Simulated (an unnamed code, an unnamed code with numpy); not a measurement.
# Band extrema and thermoelectric coefficients of In2O3, part 2 of 2

How do electrons and holes move in In2O3? Find the band edges, their curvature and the transport coefficients against doping.

unnamed code; DFT PBEsol, scalar-relativistic, plane waves, PAW; PAW set soft_1.

So far. Step 5 (Band mesh and path): The path shows an indirect gap of 1.11 eV (valence top between Γ and S0, conduction bottom at Γ). The least direct gap is 1.17 eV. Step 8 (Effective masses): The refined gap is 1.111 eV, 4 meV under the value on the ground-state mesh, which misses an extremum.

### 9. Boltzmann transport at constant relaxation time

The bands are interpolated by star functions and summed on a fine mesh. With rigid bands and one relaxation time τ, the Seebeck coefficient is free of τ and the conductivities scale with it.

This step: DFT PBEsol, scalar-relativistic, plane waves, PAW; PAW set soft_1 (unnamed code with numpy post-processing).

This step gave:

| Property | Result |
| --- | --- |
| hole density-of-states mass at 300 K | 14.6 m_e, all valleys |
| electron density-of-states mass at 300 K | 0.155 m_e, all valleys; rough where light |
| gap used | 1.111 eV |

Rigid bands, constant relaxation time; rows that the mesh does not resolve are left out; y agrees with x. Transport, by row, the first 40 of 43 rows:

```
T (K)  doping (cm^-3, + holes)  mu - E_VBM (eV)  S x (uV/K)  S z (uV/K)  sigma/tau x (1/(Ω m s))  sigma/tau z (1/(Ω m s))  kappa_e/tau x (W/(m K s))  kappa_e/tau z (W/(m K s))  S² sigma/tau x (W/(m K² s))  S² sigma/tau z (W/(m K² s))  R_H, B along z (cm³/C)  Lorenz number (1e-8 V²/K²)  conductivity mass (m_e)  minority/majority carriers  mean S with tau ~ 1/DOS (uV/K)
  300                 -3.00e20            1.875       -13.8         -13                  3.06e19                  3.02e19                    2.26e14                    2.19e14                       5.85e9                       5.12e9                 -0.0209                        2.45                    0.278                    1.50e-31                              -4
  300                 -1.00e20            1.533       -25.9       -24.8                  1.28e19                  1.26e19                    9.32e13                    9.06e13                       8.56e9                       7.77e9                 -0.0627                        2.42                    0.221                    2.50e-25                           -10.4
  300                 -3.00e19            1.318       -51.5       -50.2                  4.53e18                  4.52e18                    3.16e13                    3.14e13                      1.20e10                      1.14e10                  -0.208                        2.32                    0.187                    3.40e-21                           -28.4
  300                 -1.00e18            1.106      -256.5      -256.4                  1.72e17                  1.76e17                    9.88e11                    9.90e11                      1.13e10                      1.16e10                   -6.27                         1.9                    0.162                    3.70e-16                          -199.5
  300                 -1.00e17            1.041      -449.9      -450.3                  1.74e16                  1.77e16                    9.72e10                    9.72e10                       3.51e9                       3.59e9                   -62.7                        1.85                    0.161                    4.50e-14                          -390.5
  300                  1.00e17           0.2468       995.7       996.9                  7.71e14                  1.15e15                     3.25e9                     5.28e9                       7.64e8                       1.14e9                    53.2                        1.46                     3.15                    4.60e-14                           950.1
  300                  1.00e18           0.1873       797.2       798.5                  7.71e15                  1.15e16                    3.25e10                    5.28e10                       4.90e9                       7.31e9                    5.32                        1.46                     3.15                    4.60e-16                           751.6
  300                  3.00e18           0.1589       702.6       703.8                  2.31e16                  3.44e16                    9.74e10                    1.58e11                      1.14e10                      1.70e10                    1.77                        1.46                     3.15                    5.10e-17                             657
  300                  1.00e19           0.1277       598.9       600.1                  7.70e16                  1.14e17                    3.25e11                    5.28e11                      2.76e10                      4.12e10                   0.532                        1.46                     3.15                    4.60e-18                           553.2
  300                  3.00e19           0.0992       504.3       505.6                  2.31e17                  3.43e17                    9.74e11                    1.58e12                      5.87e10                      8.77e10                   0.177                        1.46                     3.15                    5.10e-19                           458.6
  300                  1.00e20           0.0675       400.9       402.3                  7.66e17                  1.14e18                    3.25e12                    5.28e12                      1.23e11                      1.84e11                   0.053                        1.47                     3.17                    4.50e-20                             355
  300                  3.00e20           0.0377       307.3       309.1                  2.27e18                  3.36e18                    9.77e12                    1.59e13                      2.14e11                      3.21e11                  0.0175                        1.49                     3.21                    4.70e-21                           260.8
  300                  1.00e21           0.0016       207.4       210.8                  7.20e18                  1.07e19                    3.25e13                    5.30e13                      3.10e11                      4.74e11                 0.00508                        1.57                     3.37                    3.50e-22                           159.4
  600                 -3.00e20             1.87       -28.7       -28.3                  3.06e19                  2.99e19                    4.42e14                    4.32e14                      2.52e10                      2.40e10                 -0.0209                        2.41                    0.279                    2.60e-15                            -7.8
  600                 -1.00e20            1.526       -50.5       -50.4                  1.27e19                  1.24e19                    1.77e14                    1.75e14                      3.23e10                      3.16e10                 -0.0627                        2.33                    0.224                    6.20e-12                           -21.7
  600                 -3.00e19            1.305       -97.5       -96.2                  4.42e18                  4.39e18                    5.70e13                    5.66e13                      4.20e10                      4.07e10                  -0.209                        2.15                    0.192                     1.50e-9                           -57.3
  600                 -1.00e19            1.187      -164.8        -163                  1.57e18                  1.58e18                    1.87e13                    1.87e13                      4.27e10                      4.20e10                  -0.627                        1.98                    0.179                     4.30e-8                          -115.6
  600                 -3.00e18            1.101      -256.3      -254.6                  4.85e17                  4.90e17                    5.50e12                    5.50e12                      3.19e10                      3.18e10                   -2.09                        1.88                    0.174                     7.70e-7                          -200.8
  600                 -1.00e18            1.036      -347.1      -345.5                  1.63e17                  1.65e17                    1.82e12                    1.82e12                      1.96e10                      1.97e10                   -6.28                        1.85                    0.172                     8.00e-6                            -289
  600                 -1.00e17            0.914      -543.6        -542                  1.64e16                  1.66e16                    1.83e11                    1.83e11                       4.84e9                       4.88e9                   -62.8                        1.85                    0.171                     8.50e-4                          -484.3
  600                  1.00e17           0.5483        1023        1048                  5.38e14                  8.24e14                    4.54e10                    4.88e10                       5.63e8                       9.06e8                  -0.919                        12.2                     4.45                     8.50e-4                          -966.8
  600                  1.00e18           0.4293       882.2       888.1                  5.24e15                  8.10e15                    4.85e10                    7.15e10                       4.08e9                       6.38e9                     5.1                        1.51                     4.55                     8.60e-6                           704.5
  600                  3.00e18           0.3725         788       793.8                  1.57e16                  2.43e16                    1.34e11                    2.03e11                       9.75e9                      1.53e10                    1.72                        1.41                     4.55                     9.50e-7                             739
  600                  1.00e19           0.3102       684.4       690.1                  5.23e16                  8.09e16                    4.43e11                    6.73e11                      2.45e10                      3.85e10                   0.515                         1.4                     4.56                     8.50e-8                           645.4
  600                  3.00e19           0.2533       589.7       595.5                  1.57e17                  2.43e17                    1.33e12                    2.02e12                      5.46e10                      8.60e10                   0.172                         1.4                     4.56                     9.50e-9                           551.7
  600                  1.00e20           0.1908       486.2         492                  5.22e17                  8.06e17                    4.43e12                    6.71e12                      1.23e11                      1.95e11                  0.0514                         1.4                     4.57                    8.50e-10                           448.4
  600                  3.00e20           0.1331       392.1       397.9                  1.55e18                  2.40e18                    1.33e13                    2.01e13                      2.39e11                      3.80e11                   0.017                        1.41                     4.61                    9.30e-11                           354.6
  600                  1.00e21           0.0678       290.3       296.2                  5.03e18                  7.82e18                    4.41e13                    6.64e13                      4.24e11                      6.86e11                 0.00503                        1.44                     4.73                    7.90e-12                           254.2
  900                 -3.00e20            1.862         -43       -42.3                  3.03e19                  2.97e19                    6.45e14                    6.29e14                      5.61e10                      5.30e10                 -0.0209                        2.36                    0.281                    9.00e-10                           -12.3
  900                 -1.00e20            1.514         -75       -74.7                  1.24e19                  1.22e19                    2.50e14                    2.47e14                      6.99e10                      6.82e10                  -0.063                        2.24                    0.228                     2.40e-7                           -35.1
  900                 -3.00e19            1.283      -136.5      -135.2                  4.26e18                  4.23e18                    7.83e13                    7.77e13                      7.94e10                      7.73e10                   -0.21                        2.04                    0.199                     1.60e-5                           -86.7
  900                 -1.00e19            1.149      -213.6      -211.8                  1.50e18                  1.50e18                    2.60e13                    2.59e13                      6.84e10                      6.73e10                   -0.63                        1.92                    0.188                     2.70e-4                          -157.9
  900                 -3.00e18            1.036      -309.7      -307.7                  4.62e17                  4.63e17                    7.86e12                    7.89e12                      4.43e10                      4.38e10                   -2.09                        1.89                    0.184                      0.0038                            -251
  900                 -1.00e18            0.948      -398.1      -395.4                  1.60e17                  1.61e17                    3.01e12                    3.20e12                      2.53e10                      2.51e10                   -6.08                        2.13                        -                       0.034                          -339.6
  900                 -1.00e17           0.8359      -494.5      -478.4                  3.95e16                  4.00e16                    2.14e12                    2.95e12                       9.66e9                       9.16e9                   -24.3                        6.75                        -                         0.6                          -460.3
  900                  1.00e17           0.7965      -493.7      -455.3                  2.45e16                  2.52e16                    2.81e12                    4.07e12                       5.98e9                       5.23e9                     -38                        14.5                        -                         0.6                          -513.7
  900                  1.00e18           0.6867        17.6       196.2                  1.01e16                  1.27e16                    6.00e12                    7.51e12                      3150000                       4.87e8                   -53.5                        65.8                        -                       0.036                          -675.6
  900                  3.00e18           0.6039       622.4       691.6                  1.48e16                  2.20e16                    4.21e12                    4.47e12                       5.73e9                      1.05e10                   -7.58                        27.7                     4.93                      0.0042                          -722.2
  900                  1.00e19           0.5108         712       718.6                  4.32e16                  6.72e16                    1.93e12                    2.12e12                      2.19e10                      3.47e10                   0.161                        4.33                     5.51                     3.80e-4                          -448.9
  900                  3.00e19           0.4256       637.1       636.7                  1.28e17                  2.00e17                    2.10e12                    2.65e12                      5.19e10                      8.11e10                    0.15                        1.67                     5.57                     4.30e-5                             251
```

Mean of the diagonal. Table of Seebeck coefficient by p-type doping:

```
p-type doping (cm^-3)  300 K (μV/K)  600 K (μV/K)  900 K (μV/K)
               1.0e17           996          1031          -481
               1.0e18           798           884          77.1
               3.0e18           703           790           646
               1.0e19           599           686           714
               3.0e19           505           592           637
               1.0e20           401           488           535
               3.0e20           308           394           441
               1.0e21           209           292           338
```

The density of states has structure finer than the step of the table below, so its rows give means over 0.1 eV, whole bins alone (the curve runs from -1.5 to 2.6 eV). Peaks (eV: height): -1.14: 12.8, -0.44: 13.8, -0.14: 29.1.

Table of density of states by energy, zero at the valence-band maximum; means over each step:

energy (eV), density of states (states/eV/cell) and a bar:
```
     -1.4        7.3 ###########
     -1.3        8.8 #############
     -1.2        8.9 ##############
     -1.1        9.9 ###############
     -1.0        8.9 ##############
     -0.9        8.7 #############
     -0.8        9.4 ##############
     -0.7        9.5 ###############
     -0.6        9.4 ##############
     -0.5       11.1 #################
     -0.4       11.7 ##################
     -0.3       13.7 #####################
     -0.2       19.6 ##############################
     -0.1       18.4 ############################
      0.0        3.3 #####
      0.1        0.0 
      0.2        0.0 
      0.3        0.0 
      0.4        0.0 
      0.5        0.0 
      0.6        0.0 
      0.7        0.0 
      0.8        0.0 
      0.9        0.0 
      1.0        0.0 
      1.1        0.0 
      1.2        0.0 
      1.3        0.0 
      1.4        0.0 
      1.5        0.1 
      1.6        0.1 
      1.7        0.1 
      1.8        0.1 
      1.9        0.1 
      2.0        0.1 
      2.1        0.1 
      2.2        0.1 
      2.3        0.2 
      2.4        0.2 
      2.5        0.2
```

The hot, lightly doped rows show conduction by both carriers. Its onset is set by the gap, which a semilocal level does not get right.

Settings: bands on 12×12×12 points, 1094 star functions (5 a point), sums on 70×70×70; no shift of the gap.

The thermal density-of-states mass of electrons, 0.15 mₑ, agrees with 0.15 mₑ from the curvature and the valley count.

### 10. What came out

| Item | Value |
| --- | --- |
| gap | 1.111 eV, indirect |
| valence-band maximum | k = (0.03, 0.03, 0.32) |
| conduction-band minimum | Γ |
| electron masses (mₑ) | 0.15, 0.152, 0.152 |
| hole masses (mₑ) | 1.58, 3.66, 28.4 |
| hole valleys | 6 |
| Seebeck coefficient at 300 K, p-type 1e19 cm⁻³ (x, y, z) | 599, 599, 600 µV/K |

What this shows: In2O3 has an indirect gap of 1.11 eV at this level, from k = (0.03, 0.03, 0.32) to Γ, with conductivity masses of 0.15 mₑ (from the curvature) for electrons and 3.2 mₑ for holes. The conduction valley is nearly isotropic. At 1e20 cm⁻³ and 300 K the power factor over τ is larger for holes, by a factor of 17; equal relaxation times are assumed, which favours heavy bands. At low doping and high temperature, carriers excited across this gap cut the Seebeck coefficient and raise the Lorenz number. Between 1e17 and 1e18 cm⁻³ the Seebeck coefficient of holes falls by 198 µV/K, the (k/e) ln 10 = 198 µV/K a decade of a non-degenerate gas. At 300 K and 1e18 cm⁻³ the holes give a Lorenz number of 1.46e-8 V²/K², against 1.86e-8 for one parabolic band: bands that are flat along one direction or narrow against kT pull it down (1.49e-8 in two dimensions). Semilocal functionals usually give gaps that are too small, and light masses that are too light along with them. Spin–orbit coupling is left out, which can shift and split bands of the heavier elements. A valley off the symmetry points is so flat that its masses mean little at room temperature. The PAW files were made for PBE, whichever functional acts on the valence electrons.

Calculation against experiment:

| quantity | measured | PBEsol |
| --- | --- | --- |
| band gap (least gap) (eV) | 3.08 | 1.11 (-1.97 eV) |

Measured values from pmc:11650617 (2024).

How well it matches: The band gap is off by -1.97 eV. Local and semilocal functionals usually give gaps below the measured ones. An optical gap can lie under the band gap by the exciton's binding. Spin-orbit coupling, left out here, can change the gap with such heavy elements. Zero-point and thermal motion shift the measured gap.

Wall times in the study that this comes from, which may hold more runs than are used here (unnamed code, PBEsol, In2O3, 10 atoms, k-mesh 6×6×6, cutoff 600 eV), all on 4 threads of Arm Neoverse V2, shared host:

| run | dense mesh | runs | wall time |
| --- | --- | --- | --- |
| SCF | – | 1 | 4.9 s |
| cell relaxation | – | 2 | 13 to 24 s each |
| SCF, dense-mesh levels and bands, from a saved state | 12×12×12 | 1 | 26 s |
| SCF and states at listed k-points, from a saved state | – | 3 | 7.4 to 20 s each |

Each time is that of one step. Some steps read the files of earlier runs, which need not all be listed here.

[Launcher and loader lines and one remark on files are left out of these logs.]

[Logs are printed without paths, hosts, clocks, repeated set-up lines and the standing remarks that a program may print on its own settings, such as how far it seeks lower states.]

[Hosts, paths, dates, database ids (printed as entryN), source tags and the programs' standing remarks are cut or masked in the printed files.]
